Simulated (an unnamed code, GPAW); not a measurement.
# Optical response of a layer of VSe2 (model structure)

Aim: how much light one layer of VSe2 (model structure) absorbs, and at which energies. The cell was made here by substitution or stacking, whether or not such a phase is known. The cell is first relaxed with the unnamed code.

Program: GPAW 26.7.0. Level of theory: DFT, RPBE, plane-wave PAW (GPAW data sets), scalar-relativistic, RPA, optical limit. Results are calculated unless marked as measured.

## 1. The structure

The cell holds 3 atoms: 2 Se and 1 V. Its edges and angles: a = 3.379 Å, b = 3.379 Å, c = 30.067 Å, α = 90.0°, β = 90.0°, γ = 120.0°. All Ta replaced by V in a single layer of TaSe2. Vacuum lies along c. The height across the vacuum is the one that the program set for its solve, not the one typed.

## 2. Relaxation

The structure was built or cut out here, so it is relaxed before any spectrum is computed.

This step: DFT, RPBE, plane-wave PAW, default files, scalar-relativistic, relaxation (unnamed code).

input.yaml reads:

```yaml
crystal:
  lattice:
    - [3.3788704359, 0.0, 0.0]
    - [-1.6894352179, 2.9261876336, 0.0]
    - [0.0, 0.0, 19.25501811]
  atoms:
    - { symbol: Se, position: [0.0, 0.0, 0.58136971] }
    - { symbol: Se, position: [0.6666666667, 0.3333333333, 0.41863029] }
    - { symbol: V, position: [0.3333333333, 0.6666666667, 0.5], spin: 2.0 }
  periodic: [true, true, false]
magnetization:
  spin_polarized: true
kpoints:
  mp_grid: { grid: [8, 8, 1] }
scf:
  occupations: { method: fermi_dirac, width: 0.05 }
hamiltonian:
  xc: rpbe
output:
  forces: true
  stress: true
relax:
  f_tol: 0.02
  max_steps: 50
  cell: {}
```

Run with:

```bash
dft run input.yaml --threads 1 --pin off --max-ram 4096MiB --backend cpu --events-out ev --progress --plain --runs-dir out
```

Numbers of over 12 decimals in the logs are rounded to 6 here.

The program printed:

```text
Warning: crystal.periodic: the lattice vector that does not repeat stood 0.000° off the slab's normal, 19.255 Å along it as the deck builds it. The run solves the slab on a vector along the normal, 30.067 Å long, with every atom where it was (on the deck's vector they left 16.12 Å outside them, and the widest stretch free of ions among them is 1.57 Å). A fractional position that the run reports is one of the run's ce [...]
crystal.periodic: the lattice vector that does not repeat stood 0.000° off the slab's normal, 19.255 Å along it as the deck builds it. The run solves the slab on a vector along the normal, 30.067 Å long, with every atom where it was (on the deck's vector they left 16.12 Å outside them, and the widest stretch free of ions among them is 1.57 Å). A fractional position that the run reports is one of the run's cell, which [...]
Engine: dft, aarch64-unknown-linux-gnu
Pseudopotentials: kind: paw
Pseudopotential: Se, paw, valence charge 16, recommended cutoff 420 eV (normal), Se.paw
Pseudopotential: V, paw, valence charge 13, recommended cutoff 420 eV (normal), V.paw
Functional definition: RPBE
  parameter kappa = 0.804
  parameter beta = 0.066725
  exchange = rpbe_x(kappa = kappa, mu = beta*pi^2/3)
  correlation = pbe_c(beta = beta)
Crystal: 3 atoms, lattice volume = 297.280 Å³
Basis set: ecut = 420 eV, 5825 PW (Γ), exchange–correlation on 48×48×432 points (8 copies of the dense FFT grid, shifted against one another)
Bands: 29, of which v1, the nominal top of the filled ones, is band 23 counted from 1 (22 counted from 0)
Symmetry: 12 space group operations
Space group: P-3m1 (ITA 164), of the structure as read, at distance tolerance 6.7e-5 Å
Magnetic group: BNS 164.85 (UNI 1315), of the structure as read, at distance tolerance 6.7e-5 Å
k-points: 10 of 64
Non-local potential: Se, projectors of the file, l = 0: 2, l = 1: 2, l = 2: 3, l = 3: 1
Non-local potential: V, projectors of the file, l = 0: 3, l = 1: 2, l = 2: 3, l = 3: 1
PAW form: soft (Blöchl's): semilocal exchange-correlation on the pseudo side does not see the compensation charge
PAW frozen core: Se, regenerated for the run's functional, and the local potential with it (the file was generated under x = pbe(κ = 0.804, μ = 0.219515), c = pbe(β = 0.066725))
PAW frozen core: V, regenerated for the run's functional, and the local potential with it (the file was generated under x = pbe(κ = 0.804, μ = 0.219515), c = pbe(β = 0.066725))
PAW one-centre angular grid: Se, 590 points (default); XC on 64 Gauss nodes
PAW one-centre angular grid: V, 590 points (default); XC on 64 Gauss nodes
Initial density: superposition of atomic densities (neutral atoms: chi_scale 0, normalization atom)
Starting moments: Σ|m| = 2 μB on 1 of 3 sites
Initial wavefunctions: pseudopotential atomic-orbital guess
Functional: x = rpbe, c = pbe(β = 0.066725)
iter 1 solved again at ethr=3.05e-3 eV; its pass at ethr=3.10e-3 eV (dr2=1.37e0 eV) is discarded
SCF iter   1: F=—  HF=-13869.395719 eV  |F-HF|=—  |Δ(HF+E_count)|=         —  Δρ=1.70e-2 (↑1.70e-2 ↓9.32e-3)  dr2=1.38e0  dr2_m=2.56e-1  M=1.066 μB ∫|m|=1.822 μB  β_m=0.30  ethr=3.05e-3  ⟨swp⟩=1.7  Hψ=4669  notcnv=0
Mixer restart at iter 1: flushing history
preconditioner: auto → Resta (q_TF=auto, 1.992 Å⁻¹)  ε∞=2.0  [insulator: Δε(μ)=0.180 eV  Ē_g=8.800 eV  σ=0.050 eV  W_gap=0.59  n_scr=18 (ndim 8)  ℏωp=8.9 eV  f_vac=0.765  D(μ)=0.77/eV (n_scr^D=6)  ε∞_Penn≈2.0  vacuum switching on, ρ_ref=5.6e-3 e/Å³]
spin=Collinear: Resta preconditioning applied to the charge; magnetization (m = ρ↑ − ρ↓) channel mixes plain (no charge-response kernel on spin).
SCF iter   2: F=—  HF=-13868.900501 eV  |F-HF|=—  |Δ(HF+E_count)|=   4.95e-1  Δρ=7.56e-3 (↑6.91e-3 ↓7.56e-3)  dr2=3.96e-1  dr2_m=9.17e-2  M=1.092 μB ∫|m|=1.858 μB  β_m=0.39  ethr=3.05e-3  ⟨swp⟩=3.1  Hψ=1064  notcnv=0
preconditioner: auto → LDOS  [metal: Δε(μ)=0.110 eV  Ē_g=8.499 eV  σ=0.050 eV  W_gap=0.43  n_scr=18 (ndim 8)  ℏωp=8.9 eV  f_vac=0.766  D(μ)=1.13/eV (n_scr^D=6)]
spin=Collinear: LDOS preconditioning applied to the charge; magnetization (m = ρ↑ − ρ↓) channel mixes plain (no charge-response kernel on spin).
SCF iter   3: F=—  HF=-13869.017157 eV  |F-HF|=—  |Δ(HF+E_count)|=   1.17e-1  Δρ=4.62e-3 (↑4.07e-3 ↓4.62e-3)  dr2=3.73e-2  dr2_m=3.92e-2  M=1.060 μB ∫|m|=1.803 μB  β_m=0.49  ethr=8.80e-4  ⟨swp⟩=3.8  Hψ=1142  notcnv=0  defer=6
SCF iter   4: F=—  HF=-13869.202185 eV  |F-HF|=—  |Δ(HF+E_count)|=         —  Δρ=8.23e-3 (↑8.23e-3 ↓7.75e-3)  dr2=1.03e-2  dr2_m=1.71e-1  M=0.789 μB ∫|m|=1.288 μB  β_m=0.49  ethr=8.28e-5  ⟨swp⟩=3.0  Hψ=1206  notcnv=0  defer=12
SCF iter   5: F=—  HF=-13869.200111 eV  |F-HF|=—  |Δ(HF+E_count)|=   2.07e-3  Δρ=4.58e-3 (↑4.58e-3 ↓3.33e-3)  dr2=5.94e-3  dr2_m=4.22e-2  M=0.781 μB ∫|m|=1.244 μB  β_m=0.68  ethr=2.28e-5  ⟨swp⟩=3.5  Hψ=1332  notcnv=0  defer=13
SCF iter   6: F=—  HF=-13869.195852 eV  |F-HF|=—  |Δ(HF+E_count)|=   4.26e-3  Δρ=1.25e-3 (↑7.63e-4 ↓1.25e-3)  dr2=1.19e-3  dr2_m=2.66e-3  M=0.757 μB ∫|m|=1.156 μB  β_m=0.77  ethr=1.32e-5  ⟨swp⟩=2.8  Hψ=1329  notcnv=0  defer=13
SCF iter   7: F=—  HF=-13869.198091 eV  |F-HF|=—  |Δ(HF+E_count)|=   2.24e-3  Δρ=5.15e-4 (↑3.50e-4 ↓5.15e-4)  dr2=2.09e-4  dr2_m=5.03e-4  M=0.729 μB ∫|m|=1.084 μB  β_m=0.79  ethr=2.64e-6  ⟨swp⟩=3.7  Hψ=1390  notcnv=0  defer=12
SCF iter   8: F=—  HF=-13869.198383 eV  |F-HF|=—  |Δ(HF+E_count)|=   2.92e-4  Δρ=1.51e-4 (↑1.33e-4 ↓1.51e-4)  dr2=6.99e-6  dr2_m=5.36e-5  M=0.712 μB ∫|m|=1.045 μB  β_m=0.89  ethr=4.65e-7  ⟨swp⟩=3.0  Hψ=1224  notcnv=0  defer=12
SCF iter   9: F=—  HF=-13869.198414 eV  |F-HF|=—  |Δ(HF+E_count)|=   3.04e-5  Δρ=3.64e-5 (↑1.66e-5 ↓3.64e-5)  dr2=1.03e-5  dr2_m=1.28e-6  M=0.703 μB ∫|m|=1.026 μB  β_m=0.86  ethr=1.55e-8  ⟨swp⟩=4.0  Hψ=1418  notcnv=0  defer=12
SCF iter  10: F=—  HF=-13869.198417 eV  |F-HF|=—  |Δ(HF+E_count)|=   3.80e-6  Δρ=1.03e-5 (↑8.05e-6 ↓1.03e-5)  dr2=9.04e-7  dr2_m=3.97e-8  M=0.703 μB ∫|m|=1.026 μB  β_m=0.85  ethr=1.55e-8  ⟨swp⟩=3.9  Hψ=1257  notcnv=0  defer=12
SCF iter  11: F=—  HF=-13869.198418 eV  |F-HF|=—  |Δ(HF+E_count)|=   2.95e-7  Δρ=1.80e-6 (↑1.24e-6 ↓1.80e-6)  dr2=3.99e-9  dr2_m=4.89e-9  M=0.704 μB ∫|m|=1.027 μB  β_m=0.85  ethr=2.01e-9  ⟨swp⟩=2.9  Hψ=1076  notcnv=0  defer=12
SCF iter  12: F=-13869.198418 eV  HF=-13869.198418 eV  |F-HF|=2.21e-9  |Δ(HF+E_count)|=   4.17e-9  Δρ=6.78e-7 (↑6.78e-7 ↓3.50e-7)  dr2=4.86e-9  dr2_m=2.64e-10  M=0.704 μB ∫|m|=1.027 μB  ethr=8.88e-12  ⟨swp⟩=2.3  Hψ=2226  notcnv=0
SCF 1 converged in 12 iterations: F = -13869.198418 eV  dr2 = 4.86e-9
[...]
SCF iter   6: F=—  HF=-13869.201340 eV  |F-HF|=—  |Δ(HF+E_count)|=   6.65e-8  Δρ=1.99e-6 (↑9.38e-7 ↓1.99e-6)  dr2=1.70e-8  dr2_m=3.55e-9  M=0.728 μB ∫|m|=1.083 μB  β_m=0.87  ethr=1.64e-9  ⟨swp⟩=2.9  Hψ=1134  notcnv=0
SCF iter   7: F=-13869.201340 eV  HF=-13869.201340 eV  |F-HF|=8.01e-8  |Δ(HF+E_count)|=   3.21e-8  Δρ=2.15e-6 (↑2.15e-6 ↓1.93e-6)  dr2=8.61e-8  dr2_m=5.78e-11  M=0.728 μB ∫|m|=1.083 μB  ethr=3.77e-11  ⟨swp⟩=2.5  Hψ=2159  notcnv=0
SCF 3 converged in 7 iterations: F = -13869.201340 eV  dr2 = 8.61e-8
relax step   3: F+E_penalty+E_count = -13869.20133966 eV  Δ(F+E_penalty+E_count) = -7.391e-4 eV  max|allowed force component| = 4.819e-3 eV/Å  Δτ_max = 0.0077 Å  P = +0.101 N/m  Ω = 299.011 Å³  energy of the carried Pulay correction = -6.516e-5 eV  fix = [c, alpha, beta]  reactions: c +0.000 N/m  (7 SCF iters, dr2 threshold 3.00e-7 eV, accepted)
[...]
relax step   4: F+E_penalty+E_count = -13869.20142380 eV  Δ(F+E_penalty+E_count) = -8.414e-5 eV  max|allowed force component| = 4.360e-3 eV/Å  Δτ_max = 0.0025 Å  P = +0.031 N/m  Ω = 299.845 Å³  energy of the carried Pulay correction = -9.641e-5 eV  fix = [c, alpha, beta]  reactions: c +0.000 N/m  (8 SCF iters, dr2 threshold 1.47e-8 eV, accepted)
Initial wavefunctions: pseudopotential atomic-orbital guess (no wavefunctions were taken with the density)
iter 1 solved again at ethr=3.37e-7 eV; its pass at ethr=3.10e-3 eV (dr2=1.52e-4 eV) is discarded
SCF iter   1: F=—  HF=-13869.195656 eV  |F-HF|=—  |Δ(HF+E_count)|=         —  Δρ=8.41e-5 (↑8.41e-5 ↓8.33e-5)  dr2=1.87e-6  dr2_m=8.27e-9  M=0.740 μB ∫|m|=1.104 μB  β_m=0.65  ethr=3.37e-7  ⟨swp⟩=6.0  Hψ=5328  notcnv=0
preconditioner: auto → Resta (q_TF=auto, 1.989 Å⁻¹)  ε∞=2.2  [insulator: Δε(μ)=0.220 eV  Ē_g=8.064 eV  σ=0.050 eV  W_gap=0.53  n_scr=18 (ndim 8)  ℏωp=8.8 eV  f_vac=0.772  D(μ)=1.11/eV (n_scr^D=6)  ε∞_Penn≈2.2  vacuum switching on, ρ_ref=4.7e-3 e/Å³]
spin=Collinear: Resta preconditioning applied to the charge; magnetization (m = ρ↑ − ρ↓) channel mixes plain (no charge-response kernel on spin).
SCF iter   2: F=—  HF=-13869.200280 eV  |F-HF|=—  |Δ(HF+E_count)|=   4.62e-3  Δρ=2.96e-5 (↑2.96e-5 ↓2.93e-5)  dr2=3.92e-7  dr2_m=1.16e-9  M=0.740 μB ∫|m|=1.104 μB  β_m=0.61  ethr=4.16e-9  ⟨swp⟩=4.1  Hψ=1470  notcnv=0
SCF iter   3: F=—  HF=-13869.201334 eV  |F-HF|=—  |Δ(HF+E_count)|=   1.05e-3  Δρ=8.28e-6 (↑8.28e-6 ↓8.19e-6)  dr2=5.24e-8  dr2_m=1.40e-10  M=0.740 μB ∫|m|=1.104 μB  β_m=0.66  ethr=8.71e-10  ⟨swp⟩=4.1  Hψ=1163  notcnv=0
SCF iter   4: F=—  HF=-13869.201530 eV  |F-HF|=—  |Δ(HF+E_count)|=   1.97e-4  Δρ=1.09e-6 (↑1.09e-6 ↓1.08e-6)  dr2=6.81e-9  dr2_m=7.02e-11  M=0.740 μB ∫|m|=1.104 μB  β_m=0.71  ethr=1.16e-10  ⟨swp⟩=4.5  Hψ=1357  notcnv=0
SCF iter   5: F=—  HF=-13869.201541 eV  |F-HF|=—  |Δ(HF+E_count)|=   1.03e-5  Δρ=2.47e-7 (↑2.35e-7 ↓2.47e-7)  dr2=3.12e-9  dr2_m=3.59e-12  M=0.740 μB ∫|m|=1.104 μB  β_m=0.86  ethr=1.51e-11  ⟨swp⟩=3.1  Hψ=843  notcnv=0
SCF iter   6: F=—  HF=-13869.201541 eV  |F-HF|=—  |Δ(HF+E_count)|=   6.47e-7  Δρ=2.15e-7 (↑2.15e-7 ↓8.09e-8)  dr2=1.79e-10  dr2_m=2.40e-11  M=0.740 μB ∫|m|=1.104 μB  β_m=0.75  ethr=6.92e-12  ⟨swp⟩=3.2  Hψ=976  notcnv=0
SCF iter   7: F=—  HF=-13869.201518 eV  |F-HF|=—  |Δ(HF+E_count)|=   2.31e-5  Δρ=2.51e-7 (↑2.51e-7 ↓2.00e-7)  dr2=5.14e-9  dr2_m=1.15e-11  M=0.740 μB ∫|m|=1.104 μB  β_m=0.75  ethr=1.00e-12  ⟨swp⟩=5.5  Hψ=1520  notcnv=0
SCF iter   8: F=—  HF=-13869.201518 eV  |F-HF|=—  |Δ(HF+E_count)|=   2.29e-9  Δρ=2.08e-7 (↑2.08e-7 ↓1.63e-7)  dr2=3.46e-9  dr2_m=9.44e-12  M=0.740 μB ∫|m|=1.104 μB  β_m=0.87  ethr=1.00e-12  ⟨swp⟩=2.4  Hψ=749  notcnv=0
SCF iter   9: F=—  HF=-13869.201518 eV  |F-HF|=—  |Δ(HF+E_count)|=  5.13e-10  Δρ=8.69e-8 (↑8.69e-8 ↓5.32e-8)  dr2=3.42e-10  dr2_m=2.87e-12  M=0.740 μB ∫|m|=1.104 μB  β_m=0.86  ethr=1.00e-12  ⟨swp⟩=3.5  Hψ=928  notcnv=0
SCF iter  10: F=—  HF=-13869.201518 eV  |F-HF|=—  |Δ(HF+E_count)|=   1.12e-9  Δρ=2.84e-8 (↑1.97e-8 ↓2.84e-8)  dr2=3.29e-12  dr2_m=1.26e-12  M=0.740 μB ∫|m|=1.104 μB  β_m=0.93  ethr=1.00e-12  ⟨swp⟩=2.9  Hψ=831  notcnv=0
SCF iter  11: F=—  HF=-13869.201518 eV  |F-HF|=—  |Δ(HF+E_count)|=  2.18e-10  Δρ=2.82e-8 (↑2.82e-8 ↓2.59e-8)  dr2=6.05e-11  dr2_m=2.79e-13  M=0.740 μB ∫|m|=1.104 μB  β_m=0.96  ethr=1.00e-12  ⟨swp⟩=2.1  Hψ=704  notcnv=0  recentre
SCF iter  12: F=—  HF=-13869.201518 eV  |F-HF|=—  |Δ(HF+E_count)|=  8.84e-10  Δρ=2.13e-8 (↑2.13e-8 ↓1.55e-8)  dr2=2.56e-11  dr2_m=1.59e-13  M=0.740 μB ∫|m|=1.104 μB  β_m=0.97  ethr=1.00e-12  ⟨swp⟩=1.6  Hψ=648  notcnv=0
SCF iter  13: F=-13869.201518 eV  HF=-13869.201518 eV  |F-HF|=9.64e-11  |Δ(HF+E_count)|=  3.98e-10  Δρ=5.21e-9 (↑5.21e-9 ↓3.26e-9)  dr2=7.88e-13  dr2_m=3.30e-14  M=0.740 μB ∫|m|=1.104 μB  ethr=1.00e-12  ⟨swp⟩=7.6  Hψ=2305  notcnv=0
SCF 5 converged in 13 iterations: F = -13869.201518 eV  dr2 = 7.88e-13
relax step   5: F+E_penalty+E_count = -13869.20151822 eV  Δ(F+E_penalty+E_count) = -9.442e-5 eV  max|allowed force component| = 4.327e-3 eV/Å  Δτ_max = 0.0000 Å  P = +0.031 N/m  Ω = 299.845 Å³  fix = [c, alpha, beta]  reactions: c +0.000 N/m  stress off target by 3.07e-2 N/m on what of the cell is left free  SCF on the basis re-selected at this cell (its energy is not comparable with the rows above)  (13 SCF iters)
basis re-selected at this cell: Δ(F+E_penalty+E_count) = -9.442e-5 eV, ΔP = -0.000 N/m vs the last step (what re-selecting the basis moved, of the pressure what is left beyond the Pulay correction that the steps carried, after the strain that the cell walked since its last selection, with what the two solves' SCF thresholds leave and, on support functions, any second-order correction that the steps lacked; it is no m [...]
SCF converged after 13 iterations
Magnetization: 0.7399 μB (22.8699 up, 22.1301 down)
Absolute magnetization: 1.0975 μB (∫|ρ↑−ρ↓|, with the PAW one-centre terms)
Spin contamination: 0.0446 ħ² per cell (⟨S²⟩ above its minimum at these occupations)
Per-site moments (μB) at R_I (Å): [(-0.062255, 1.036931), (-0.062255, 1.036931), (0.774135, 1.036931)]
Free energy (F): -13869.201518 eV
Harris-Foulkes:  -13869.201518 eV  (|F-HF|=9.64e-11)
Internal energy: -13869.192620 eV  (E = F + TS)
E sigma→0 (E₀):  -13869.197069 eV
Entropy (-TS):   -0.008898 eV (-2.966 meV/atom)
Fermi energy:    -4.913896 eV
--- Per-component energies (eV) ---
  E_band       = -1623.763639
  E_kinetic    = 570.472204
  E_local      = -114035.979872  (includes V_loc(G=0)·N_el)
  E_nonlocal   = -1241.371163
  E_hartree    = 56599.374815
  E_xc         = -338.801433
  E_vxc        = -360.634858  (∫ρ·V_xc dr)
  E_paw        = -4950.299114  (= ΣΔE_a)
  E_vpaw       = 245.000987  (= ΣTr[D̂ρ^β])
  E_aug_tail   = -0.000852  (compensation charges beyond the density's cutoff)
  E_ewald      = 49528.013845
  E_core_change = -0.601050  (= ΣΔE_core)
  E_smearing   = -0.008898  (= −TS)
  E_closure    = 0.000000  (closes the sum)
  Σ components = -13869.201518   (vs F -13869.201518, Δ=0.00e0)
--- Forces (eV/Å), atoms counted from 1 ---
  atom   1  Se     0.00000000     0.00000000     0.00432730
  atom   2  Se     0.00000000    -0.00000000    -0.00432730
  atom   3  V      0.00000000    -0.00000000     0.00000000
  max |Σ_I F_I| component: 5.78e-18 eV/Å
--- 2D stress c σ (N/m, compression-positive) ---
        0.030744      -0.000000      -0.000000
       -0.000000       0.030744      -0.000000
       -0.000000      -0.000000       0.000000
  P = ½ c Tr σ = 0.0307 N/m
--- Relaxed structure (4 steps of the walk, 4 accepted, 1 SCFs on fresh bases) ---
  F+E_penalty+E_count = -13869.20151822 eV   max|allowed force component| = 4.327e-3 eV/Å   (the final SCF, on the basis selected at the relaxed cell)
  cell:  # Å, volume = 299.8451 Å³
    - [3.393418, -2.8991881053792323e-11, 0]
    - [-1.696709, 2.938786, 0]
    - [0, 0, 30.067101]
  atoms:
    - { symbol: Se, position: [2.0797462131126232e-19, 1.0398731065640129e-19, 0.372584] }
    - { symbol: Se, position: [0.666667, 0.333333, 0.267818] }
    - { symbol: V, position: [0.333333, 0.666667, 0.320201] }
```

It took 49 s on 1 thread of Arm Neoverse V2, shared host; peak memory 0.61 GiB.

With the open boundary the program solves in a cell lengthened to 30.1 Å along the normal; volumes below are of that cell.

Relaxation path:

| step | energy less that of the first step (eV) | largest force component (eV/Å) | volume (Å³) |
| --- | --- | --- | --- |
| 1 | 0.0000 | 0.1654 | 297.28 |
| 2 | -0.0022 | 0.0709 | 297.98 |
| 3 | -0.0029 | 0.0048 | 299.01 |
| 4 | -0.0030 | 0.0044 | 299.85 |
| 5* | -0.0031 | 0.0043 | 299.85 |

Relaxation steps marked * repeat the geometry before them on a plane-wave basis chosen anew for their cell, so energy and pressure can jump there.

The run keeps the 12 symmetry operations that it works with, so distortions that break them were not tested.

| cell as run | before | after | change |
| --- | --- | --- | --- |
| a (Å) | 3.379 | 3.393 | +0.4 % |
| b (Å) | 3.379 | 3.393 | +0.4 % |

Final coordinates:

```
Se V
1.0
     3.39342    0.00000    0.00000
    -1.69671    2.93879    0.00000
     0.00000    0.00000   30.06710
Se V
2 1
Direct
  0.00000 0.00000 0.37258
  0.66667 0.33333 0.26782
  0.33333 0.66667 0.32020
```

The relaxation ends with a largest force component of 0.0043 eV/Å.

(Continued in part 2 of 2.)

[Machine, clock and banner lines and Python warnings are left out of the logs.]

[Logs are printed without paths, hosts, clocks, repeated set-up lines and the standing remarks that a program may print on its own settings, such as how far it seeks lower states.]

[Hosts, paths, dates, database ids (printed as entryN), source tags and the programs' standing remarks are cut or masked in the printed files.]
